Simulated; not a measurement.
# GdCo2Si2: which magnetic order is lowest, part 2 of 2

Does GdCo2Si2 prefer parallel or opposed moments?

Plane-wave spin-polarised DFT; first run at PBEsol with U = 6 eV on Gd f; each input names its own settings.

So far, largest site moment (μB): step 2 (order 1, typed as ferro +++) 7.06; step 3 (start moments [7.0, 2.0, -2.0, 0.0, 0.0] μB, initial order …) 7.06.

## Step 4: Start 3: antiferro q=(0,1/2,0) +−−++−

Level of this step: PBEsol with U = 6 eV on Gd f; plane-wave spin-polarised DFT, collinear, default PAW files, self-consistent single point.

Wavevectors q are in fractions of the reciprocal vectors of the first cell as typed.

This order needs a doubled cell of 10 atoms.

Contents of input.yaml:

```yaml
crystal:
  lattice:
    - [-1.9353156923, 1.9353156923, 4.8835416174]
    - [3.8706313846, -3.8706313846, 9.7670832348]
    - [1.9353156923, 1.9353156923, -4.8835416174]
  atoms:
    - { symbol: Gd, position: [0.0, 0.0, 0.0], spin: 7.0 }
    - { symbol: Gd, position: [0.0, 0.5, 0.0], spin: -7.0 }
    - { symbol: Co, position: [0.25, 0.375, 0.5], spin: -2.0 }
    - { symbol: Co, position: [0.25, 0.875, 0.5], spin: 2.0 }
    - { symbol: Co, position: [0.75, 0.125, 0.5], spin: 2.0 }
    - { symbol: Co, position: [0.75, 0.625, 0.5], spin: -2.0 }
    - { symbol: Si, position: [0.36951624, 0.18475812, 0.0] }
    - { symbol: Si, position: [0.36951624, 0.68475812, 0.0] }
    - { symbol: Si, position: [0.63048376, 0.31524188, 0.0] }
    - { symbol: Si, position: [0.63048376, 0.81524188, 0.0] }
magnetization:
  spin_polarized: true
kpoints:
  mp_grid: { grid: [14, 7, 14] }
hamiltonian:
  xc: pbesol
  hubbard:
    sites: [{ species: Gd, l: f, u_eff: 6.0 }]
    projectors: ortho-atomic
scf:
  occupations: { method: fermi_dirac, width: 0.1 }
  lower_state_search: "off"
checkpoint:
  write: ground.run
  compress: false
  write_wavefunctions: false
  write_every: 100000
```

Started as:

```bash
$ dft run input.yaml --threads 4 --pin off --max-ram 8192MiB --backend cpu --events-out ev --progress --plain --runs-dir out
```

Numbers of over 12 decimals in the logs are rounded to 6 here.

Output:

```text
[...]
Crystal: 10 atoms, lattice volume = 146.328 Å³
Basis set: ecut = 420 eV, 2873 PW (Γ), FFT grids on a1+a3, a2+2a3, a3
Bands: 86, of which v1, the nominal top of the filled ones, is band 60 counted from 1 (59 counted from 0)
Symmetry: 4 space group operations
[...]
k-points: 372 of 1372
[...]
Starting moments: Σ|m| = 22 μB on 6 of 10 sites
[...]
Free energy (F): -41322.323420 eV
[...]
Internal energy: -41322.121269 eV  (E = F + TS)
E sigma→0 (E₀):  -41322.222344 eV
Entropy (-TS):   -0.202151 eV (-20.215 meV/atom)
Fermi energy:    14.973511 eV
[...]
Occupation matrices written to <dir>
[key lines of the parts left out:]
SCF converged after 19 iterations
Magnetization: 0.0000 μB (60.0000 up, 60.0000 down)
```

Elapsed: 2.2 min, on 4 threads of Arm Neoverse V2, shared host; peak memory 6.1 GiB.

Site moment by atom:

| atom | site moment (μB) |
| --- | --- |
| Gd1 | 7.06 |
| Gd2 | -7.06 |
| Co3 | 0.01 |
| Co4 | -0.01 |
| Co5 | -0.01 |
| Co6 | 0.01 |
| Si7 | 0.00 |
| Si8 | 0.00 |
| Si9 | 0.00 |
| Si10 | 0.00 |

The run ends antiferromagnetic, with moments up to 7.06 μB; some typed moments fell under 0.15 μB.

## Step 5: Order 4, typed as antiferro q=(0,1/2,0) +−+−−+

The density is converged from the given moments; the state reached depends on that start.

The cell is doubled to 10 atoms to hold this order.

input.yaml, the sections that differ from step 4:

```yaml
crystal:
  lattice:
    - [-1.9353156923, 1.9353156923, 4.8835416174]
    - [3.8706313846, -3.8706313846, 9.7670832348]
    - [1.9353156923, 1.9353156923, -4.8835416174]
  atoms:
    - { symbol: Gd, position: [0.0, 0.0, 0.0], spin: 7.0 }
    - { symbol: Gd, position: [0.0, 0.5, 0.0], spin: -7.0 }
    - { symbol: Co, position: [0.25, 0.375, 0.5], spin: 2.0 }
    - { symbol: Co, position: [0.25, 0.875, 0.5], spin: -2.0 }
    - { symbol: Co, position: [0.75, 0.125, 0.5], spin: -2.0 }
    - { symbol: Co, position: [0.75, 0.625, 0.5], spin: 2.0 }
    - { symbol: Si, position: [0.36951624, 0.18475812, 0.0] }
    - { symbol: Si, position: [0.36951624, 0.68475812, 0.0] }
    - { symbol: Si, position: [0.63048376, 0.31524188, 0.0] }
    - { symbol: Si, position: [0.63048376, 0.81524188, 0.0] }
# magnetization, kpoints, hamiltonian, scf, checkpoint: as in step 4
```

Output:

```text
[...]
Crystal: 10 atoms, lattice volume = 146.328 Å³
Basis set: ecut = 420 eV, 2873 PW (Γ), FFT grids on a1+a3, a2+2a3, a3
Bands: 86, of which v1, the nominal top of the filled ones, is band 60 counted from 1 (59 counted from 0)
Symmetry: 4 space group operations
[...]
k-points: 372 of 1372
[...]
Starting moments: Σ|m| = 22 μB on 6 of 10 sites
[...]
Free energy (F): -41322.323420 eV
[...]
Internal energy: -41322.121269 eV  (E = F + TS)
E sigma→0 (E₀):  -41322.222344 eV
Entropy (-TS):   -0.202151 eV (-20.215 meV/atom)
Fermi energy:    14.973512 eV
[...]
Occupation matrices written to <dir>
[key lines of the parts left out:]
SCF converged after 19 iterations
Magnetization: 0.0000 μB (60.0000 up, 60.0000 down)
```

It took 2.2 min on 4 threads; peak memory 6.1 GiB; 8.7 min of CPU time.

The run ends antiferromagnetic, with moments up to 7.06 μB; some typed moments fell under 0.15 μB.

## Step 6: Run 5 (antiferro q=(1/2,1/2,1/2) +−+−+−)

The cell is doubled to 10 atoms to hold this order.

This run holds the same structure in another cell (a 5.598 → 11.196 Å, b 11.196 → 9.767 Å, c 5.598 → 3.871 Å, α 139.6 → 90.0°, β 139.6 → 69.8°, γ 58.5 → 29.3°).

input.yaml, the sections that differ from step 5:

```yaml
crystal:
  lattice:
    - [-3.8706313846, 3.8706313846, 9.7670832348]
    - [0.0, 0.0, 9.7670832348]
    - [0.0, 3.8706313846, 0.0]
  atoms:
    - { symbol: Gd, position: [0.0, 0.0, 0.0], spin: 7.0 }
    - { symbol: Gd, position: [0.5, 0.0, 0.0], spin: -7.0 }
    - { symbol: Co, position: [0.5, 0.75, 0.5], spin: 2.0 }
    - { symbol: Co, position: [0.0, 0.75, 0.5], spin: -2.0 }
    - { symbol: Co, position: [0.0, 0.25, 0.5], spin: 2.0 }
    - { symbol: Co, position: [0.5, 0.25, 0.5], spin: -2.0 }
    - { symbol: Si, position: [0.0, 0.36951624, 0.0] }
    - { symbol: Si, position: [0.5, 0.36951624, 0.0] }
    - { symbol: Si, position: [0.0, 0.63048376, 0.0] }
    - { symbol: Si, position: [0.5, 0.63048376, 0.0] }
kpoints:
  mp_grid: { grid: [7, 14, 14] }
# magnetization, hamiltonian, scf, checkpoint: as in step 5
```

Output:

```text
[...]
Crystal: 10 atoms, lattice volume = 146.328 Å³
Basis set: ecut = 420 eV, 2913 PW (Γ), FFT grids on a1−a2−a3, a2, a3
Bands: 86, of which v1, the nominal top of the filled ones, is band 60 counted from 1 (59 counted from 0)
Symmetry: 8 space group operations
[...]
k-points: 144 of 1372 (time reversal used)
[...]
Free energy (F): -41322.342079 eV
[...]
Internal energy: -41322.148929 eV  (E = F + TS)
E sigma→0 (E₀):  -41322.245504 eV
Entropy (-TS):   -0.193150 eV (-19.315 meV/atom)
Fermi energy:    14.965571 eV
[...]
Occupation matrices written to <dir>
[key lines of the parts left out:]
SCF converged after 22 iterations
Magnetization: -0.0000 μB (60.0000 up, 60.0000 down)
```

The job ended after 3.4 min (4 threads; peak memory 3 GiB; 14 min of CPU time).

The run ends antiferromagnetic, with moments up to 7.08 μB; some typed moments fell under 0.15 μB, 1.83 meV an atom below the first run in free energy.

## Step 7: Energies of the orders

Lowest of the starts tried; no proof of the ground state; magnetic atoms are those with over 0.25 μB in the lowest state with moments; «order kept» is no where a typed moment turned over or fell under 0.15 μB. Ranking, by row:

| typed order | final state | order kept | energy over the lowest (meV an atom) | energy (meV a magnetic atom) | largest moment (μB) | net moment (μB a cell) | atoms |
| --- | --- | --- | --- | --- | --- | --- | --- |
| antiferro q=(1/2,1/2,1/2) +-+-+- | antiferromagnetic | no | 0 | 0 | 7.083 | 0 | 10 |
| ferro +++ | ferromagnetic | no | 1.828 | 9.14 | 7.063 | 7.199 | 5 |
| ferri ++- | ferromagnetic | no | 1.83 | 9.15 | 7.063 | 7.199 | 5 |
| antiferro q=(0,1/2,0) +-+--+ | antiferromagnetic | no | 1.866 | 9.33 | 7.06 | 0 | 10 |
| antiferro q=(0,1/2,0) +--++- | antiferromagnetic | no | 1.866 | 9.33 | 7.06 | 0 | 10 |

## Step 8: Outcome

```
lowest state found                : antiferromagnetic (typed antiferro q=(1/2,1/2,1/2) +−+−+−)
largest site moment in that state : 7.08 μB
net moment a cell in that state   : 0 μB
next state                        : ferromagnetic, 9.14 meV a magnetic atom higher
```

**Reading.** Of the runs that finished, the antiferromagnetic state from the start «antiferro q=(1/2,1/2,1/2) +−+−+−» lies lowest, with moments up to 7.08 μB, 9.1 meV a magnetic atom below the next, a ferromagnetic state. These are free energies at a smearing of 0.1 eV; extrapolated to zero width the step to the next state is 11.2 meV a magnetic atom.

**Limits.** Only free energies at a smearing of 0.1 eV are compared; with states at the Fermi level the differences shift at zero width. Only 3 distinct collinear end states were compared; further patterns, canted and longer-period orders are not in the ranking. The cell is a computed entry of a database, at its computed volume; whether it is the phase that this substance takes at low temperature was not checked, so the results belong to this structure alone. The program's own search for lower states was off in the run that this rests on. The 4f shell is half filled, so it carries no orbital moment to first order.

[Logs and program files are shortened in this print: banners, set-up blocks, solver, clock and traceback lines can be left out without a mark of their own.]

[Logs are printed without paths, hosts, clocks, repeated set-up lines and the standing remarks that a program may print on its own settings, such as how far it seeks lower states.]

[Hosts, paths, dates, database ids (printed as entryN), source tags and the programs' standing remarks are cut or masked in the printed files.]

[Where a cell is said to come from a database of computed structures, the database is the Materials Project.]
